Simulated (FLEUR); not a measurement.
## Fixed-spin-moment curve of Ni3Pt with FLEUR

Aim: the energy of Ni3Pt as a function of its total spin moment.

Calculated with FLEUR MaX-R8.1; PBE; all-electron FLAPW, Dirac cores, scalar-relativistic bands.

This is a report of a sequence of runs, with most program output left out.

## (1) Set-up

Symmetry: Pm-3m, No. 221, cubic system. Conventional cell: a = 3.625 Å, b = 3.625 Å, c = 3.625 Å, α = 90.00°, β = 90.00°, γ = 90.00°. Ni has 8 Ni at 2.56 Å and 4 Pt at 2.56 Å nearest. Pt has 12 Ni at 2.56 Å nearest. Farther neighbours are not listed.

Structure file:

```xyz
4
Lattice="3.6246 0.0000 0.0000 0.0000 3.6246 0.0000 0.0000 0.0000 3.6246" Properties=species:S:1:pos:R:3 pbc="T T T"
Ni    1.8123    0.0000    1.8123
Ni    0.0000    1.8123    1.8123
Ni    1.8123    1.8123    0.0000
Pt    0.0000    0.0000    0.0000
```

The cell comes from a database of computed structures and need not be the stable phase.

## (2) Unconstrained state

The free run tells which range of moments is worth scanning.

inpgen writes inp.xml from crystal.txt; cutoffs, mixing, functional, smearing and local orbitals are then set in the file. The k list default-1 (kpts.xml, not shown) is a Γ-centred 10×10×10 mesh; where the ranks do not divide the number of points, some are split in two of half the weight.

inp.xml reads:

```
<?xml version="1.0" encoding="UTF-8" standalone="no"?>
<fleurInput fleurInputVersion="0.39">
   <comment>
      Ni3Pt
   </comment>
   <calculationSetup>
      <cutoffs Kmax="3.6" Gmax="10.8" GmaxXC="10.8" numbands="0"/>
      <scfLoop itmax="120" minDistance="0.00002" maxIterBroyd="15" imix="Anderson" alpha="0.05" precondParam="0.0" spinf="2.0" sdNocoIR="T"/>
      <coreElectrons ctail="T" frcor="F" kcrel="0" coretail_lmax="0"/>
      <xcFunctional name="pbe" relativisticCorrections="F"/>
      <magnetism jspins="2"/>
      <soc l_soc="F" theta="0.0" phi="0.0" spav="F"/>
      <expertModes spex="0" secvar="F"/>
      <geometryOptimization l_f="F" forcealpha="1.0" forcemix="BFGS" epsdisp="0.00001" epsforce="0.00001"/>
      <ldaU l_linMix="F" mixParam="0.05" spinf="1.0"/>
   </calculationSetup>
   <cell>
      <bzIntegration valenceElectrons="70.0" mode="hist" fermiSmearingEnergy="0.00183747">
         <kPointListSelection listName="default-1"/>
         <xi:include xmlns:xi="http://www.w3.org/2001/XInclude" href="kpts.xml"> </xi:include>
      </bzIntegration>
      <xi:include xmlns:xi="http://www.w3.org/2001/XInclude" href="sym.xml"> </xi:include>
      <bulkLattice scale="1.0">
         <bravaisMatrix>
            <row-1>    6.8494385534205611     0.0000000000000000     0.0000000000000000</row-1>
            <row-2>    0.0000000000000000     6.8494385534205611     0.0000000000000000</row-2>
            <row-3>    0.0000000000000000     0.0000000000000000     6.8494385534205611</row-3>
         </bravaisMatrix>
      </bulkLattice>
   </cell>
   <atomSpecies>
      <species name="Nickel (Ni1.000" element="Ni" atomicNumber="28">
         <mtSphere radius="2.36" gridPoints="781" logIncrement="0.016"/>
         <atomicCutoffs lmax="8" lnonsphr="6"/>
         <electronConfig flipSpins="F">
            <coreConfig>(1s1/2) (2s1/2) (2p1/2) (2p3/2)</coreConfig>
            <valenceConfig>(3s1/2) (3p1/2) (3p3/2) (4s1/2) (3d3/2) (3d5/2)</valenceConfig>
            <stateOccupation state="(3d3/2)" spinUp="1.6" spinDown="1.6"/>
            <stateOccupation state="(3d5/2)" spinUp="2.9" spinDown="1.9"/>
         </electronConfig>
         <energyParameters s="4" p="4" d="3" f="4"/>
         <lo type="SCLO" l="0" n="3" eDeriv="0"/>
         <lo type="SCLO" l="1" n="3" eDeriv="0"/>
      </species>
      <species name="Platinum (Pt)" element="Pt" atomicNumber="78">
         <mtSphere radius="2.36" gridPoints="781" logIncrement="0.017"/>
         <atomicCutoffs lmax="8" lnonsphr="6"/>
         <electronConfig flipSpins="F">
            <coreConfig>(1s1/2) (2s1/2) (2p1/2) (2p3/2) (3s1/2) (3p1/2) (3p3/2) (4s1/2) (3d3/2) (3d5/2) (4p1/2) (4p3/2) (5s1/2) (4d3/2) (4d5/2) (4f5/2) (4f7/2)</coreConfig>
            <valenceConfig>(5p1/2) (5p3/2) (6s1/2) (5d3/2) (5d5/2)</valenceConfig>
            <stateOccupation state="(6s1/2)" spinUp="0.500000" spinDown="0.500000"/>
            <stateOccupation state="(5d3/2)" spinUp="1.800000" spinDown="1.800000"/>
            <stateOccupation state="(5d5/2)" spinUp="2.700000" spinDown="2.700000"/>
         </electronConfig>
         <energyParameters s="6" p="6" d="5" f="5"/>
         <lo type="SCLO" l="1" n="5" eDeriv="0"/>
      </species>
   </atomSpecies>
   <atomGroups>
      <atomGroup species="Nickel (Ni1.000">
         <relPos label="                   1">1.000/2.000 .0000000000 1.000/2.000</relPos>
         <relPos label="                   2">.0000000000 1.000/2.000 1.000/2.000</relPos>
         <relPos label="                   3">1.000/2.000 1.000/2.000 .0000000000</relPos>
         <force calculate="T" relaxXYZ="TTT"/>
      </atomGroup>
      <atomGroup species="Platinum (Pt)">
         <relPos label="                   4">.0000000000 .0000000000 .0000000000</relPos>
         <force calculate="T" relaxXYZ="TTT"/>
      </atomGroup>
   </atomGroups>
   <output dos="F" band="F" slice="F">
      <bandDOS minEnergy="-.5*Htr" maxEnergy="0.5*Htr" sigma="0.015" storeEVData="T"/>
      <plotting iplot="0" polar="F">
         <plot TwoD="T" vec1="  1.0  0.0  0.0" vec2="  0.0  1.0  0.0" vec3="  0.0  0.0  1.0" zero="  0.0  0.0  0.0" file="plot"/>
      </plotting>
      <moessbauerParams electricFieldGradient="F" isomerShift="F" coreHyperfine="F" valenceHyperfine="F"/>
   </output>
</fleurInput>
```

crystal.txt reads:

```
Ni3Pt
&input film=F cartesian=F /
3.62456679000  0.00000000000  0.00000000000
0.00000000000  3.62456679000  0.00000000000
0.00000000000  0.00000000000  3.62456679000
1.8897261246
1.0 1.0 1.0

4
28 0.50000000000  0.00000000000  0.50000000000 : 1.000
28 0.00000000000  0.50000000000  0.50000000000 : 1.000
28 0.50000000000  0.50000000000  0.00000000000 : 1.000
78 0.00000000000  0.00000000000  0.00000000000

&kpt div1=10 div2=10 div3=10 gamma=T /
```

On the command line:

```bash
$ OMP_NUM_THREADS=1 inpgen -f crystal.txt > inpgen.log  # inp.xml is then edited as shown
$ OMP_NUM_THREADS=1 mpirun -n 4 fleur_MPI > fleur.log
```

The job ended after 67 s (4 MPI ranks of Arm Neoverse N1, shared host; peak memory 0.21 GiB).

Spin moment in the muffin-tin sphere by atom:

```tsv
atom	spin moment in the muffin-tin sphere (μB)
Ni1	0.717
Ni2	0.717
Ni3	0.717
Pt4	0.355
```

Numbers from this step:

```yaml
free_energy: -626113.1171 eV
program_s_band_gap_on_this_mesh_in_a_metal_only_a_level_spacing: 2.66e-4 eV
magnetization: 2.419 μB
final_state: ferromagnetic
```

After 28 cycles the largest moment stands at 0.717 μB.

## (3) No spin polarisation

Changes to inp.xml since step 2:

```diff
@@ -10,3 +10,3 @@
       <xcFunctional name="pbe" relativisticCorrections="F"/>
-      <magnetism jspins="2"/>
+      <magnetism jspins="1"/>
       <soc l_soc="F" theta="0.0" phi="0.0" spav="F"/>
@@ -31,3 +31,3 @@
    <atomSpecies>
-      <species name="Nickel (Ni1.000" element="Ni" atomicNumber="28">
+      <species name="Nickel (Ni)" element="Ni" atomicNumber="28">
          <mtSphere radius="2.36" gridPoints="781" logIncrement="0.016"/>
@@ -37,4 +37,4 @@
             <valenceConfig>(3s1/2) (3p1/2) (3p3/2) (4s1/2) (3d3/2) (3d5/2)</valenceConfig>
-            <stateOccupation state="(3d3/2)" spinUp="1.6" spinDown="1.6"/>
-            <stateOccupation state="(3d5/2)" spinUp="2.9" spinDown="1.9"/>
+            <stateOccupation state="(3d3/2)" spinUp="1.600000" spinDown="1.600000"/>
+            <stateOccupation state="(3d5/2)" spinUp="2.400000" spinDown="2.400000"/>
          </electronConfig>
@@ -59,3 +59,3 @@
    <atomGroups>
-      <atomGroup species="Nickel (Ni1.000">
+      <atomGroup species="Nickel (Ni)">
          <relPos label="                   1">1.000/2.000 .0000000000 1.000/2.000</relPos>
```

crystal.txt reads:

```
Ni3Pt
&input film=F cartesian=F /
3.62456679000  0.00000000000  0.00000000000
0.00000000000  3.62456679000  0.00000000000
0.00000000000  0.00000000000  3.62456679000
1.8897261246
1.0 1.0 1.0

4
28 0.50000000000  0.00000000000  0.50000000000
28 0.00000000000  0.50000000000  0.50000000000
28 0.50000000000  0.50000000000  0.00000000000
78 0.00000000000  0.00000000000  0.00000000000

&kpt div1=10 div2=10 div3=10 gamma=T /
```

Run time: 29 s. Hardware: 4 MPI ranks; peak memory 0.19 GiB; 1.9 min of CPU time.

This step gave:

| Quantity | Value |
| --- | --- |
| free energy | -626113.0117 eV |
| program's band gap on this mesh (in a metal only a level spacing) | 4.59e-4 eV |
| final state | non-magnetic (no spin polarisation) |

Its energy lies +105.4 meV a cell from the free run's.

## (4) Moment fixed at 2.637 μB

Two Fermi energies hold the total moment; the run starts from the free run's density.

Changes to inp.xml since step 3:

```diff
@@ -10,3 +10,3 @@
       <xcFunctional name="pbe" relativisticCorrections="F"/>
-      <magnetism jspins="1"/>
+      <magnetism jspins="2" fixed_moment="2.637"/>
       <soc l_soc="F" theta="0.0" phi="0.0" spav="F"/>
@@ -31,3 +31,3 @@
    <atomSpecies>
-      <species name="Nickel (Ni)" element="Ni" atomicNumber="28">
+      <species name="Nickel (Ni1.000" element="Ni" atomicNumber="28">
          <mtSphere radius="2.36" gridPoints="781" logIncrement="0.016"/>
@@ -37,4 +37,4 @@
             <valenceConfig>(3s1/2) (3p1/2) (3p3/2) (4s1/2) (3d3/2) (3d5/2)</valenceConfig>
-            <stateOccupation state="(3d3/2)" spinUp="1.600000" spinDown="1.600000"/>
-            <stateOccupation state="(3d5/2)" spinUp="2.400000" spinDown="2.400000"/>
+            <stateOccupation state="(3d3/2)" spinUp="1.6" spinDown="1.6"/>
+            <stateOccupation state="(3d5/2)" spinUp="2.9" spinDown="1.9"/>
          </electronConfig>
@@ -59,3 +59,3 @@
    <atomGroups>
-      <atomGroup species="Nickel (Ni)">
+      <atomGroup species="Nickel (Ni1.000">
          <relPos label="                   1">1.000/2.000 .0000000000 1.000/2.000</relPos>
```

On the command line:

```bash
$ OMP_NUM_THREADS=1 mpirun -n 4 fleur_MPI > fleur.log
```

Elapsed: 41 s, on 4 MPI ranks; peak memory 0.21 GiB.

Read from the output:

```
magnetization : 2.637 μB
```

Its energy lies +3.7 meV a cell from the free run's.

## (5) Moment fixed at 2.11 μB

Changes to inp.xml since step 4:

```diff
@@ -10,3 +10,3 @@
       <xcFunctional name="pbe" relativisticCorrections="F"/>
-      <magnetism jspins="2" fixed_moment="2.637"/>
+      <magnetism jspins="2" fixed_moment="2.11"/>
       <soc l_soc="F" theta="0.0" phi="0.0" spav="F"/>
```

It took 45 s on 4 MPI ranks; peak memory 0.22 GiB.

Numbers from this step:

| Quantity | Value |
| --- | --- |
| magnetization | 2.11 μB |

Its energy lies +9.2 meV a cell from the free run's.

## (6) Moment fixed at 3.164 μB

Changes to inp.xml since step 5:

```diff
@@ -10,3 +10,3 @@
       <xcFunctional name="pbe" relativisticCorrections="F"/>
-      <magnetism jspins="2" fixed_moment="2.11"/>
+      <magnetism jspins="2" fixed_moment="3.164"/>
       <soc l_soc="F" theta="0.0" phi="0.0" spav="F"/>
```

The job ended after 47 s (4 MPI ranks; peak memory 0.22 GiB; 3.2 min of CPU time).

This step gave:

* magnetization: 3.164 μB

Its energy lies +77.8 meV a cell from the free run's.

## (7) The curve

The other moments were run in the same way.

The energy over the lowest by total spin moment:

```tsv
total spin moment (μB a cell)	energy over the lowest (meV a cell)
0.00	105
0.53	96.1
1.05	71.2
1.58	38.7
2.11	9.20
2.42	0
2.64	3.74
3.16	77.8
3.69	259
4.22	602
```

The moment, largest sphere moment by total spin moment:

```tsv
total spin moment (μB a cell)	moment, largest sphere moment (μB)
0.00	0
0.53	0.164
1.05	0.324
1.58	0.482
2.11	0.633
2.42	0.717
2.64	0.776
3.16	0.922
3.69	1.06
4.22	1.17
```

## (8) Summary of results

```json
{
 "moment of the free run": "2.42 μB a cell",
 "moment of the lowest point": "2.42 μB a cell",
 "energy of the spinless run": "105 meV a cell over the lowest"
}
```

The lowest point lies 105 meV a cell under the spinless run, in free energy at a smearing of 0.05 eV. The point at zero is the spinless run. Opposed orders, which also have no total moment, were not run.

[Logs and program files are shortened in this print: banners, set-up blocks, solver, clock and traceback lines can be left out without a mark of their own.]

[Logs are printed without paths, hosts, clocks, repeated set-up lines and the standing remarks that a program may print on its own settings, such as how far it seeks lower states.]

[Hosts, paths, dates, database ids (printed as entryN), source tags and the programs' standing remarks are cut or masked in the printed files.]

[Where a cell is said to come from a database of computed structures, the database is the Materials Project.]
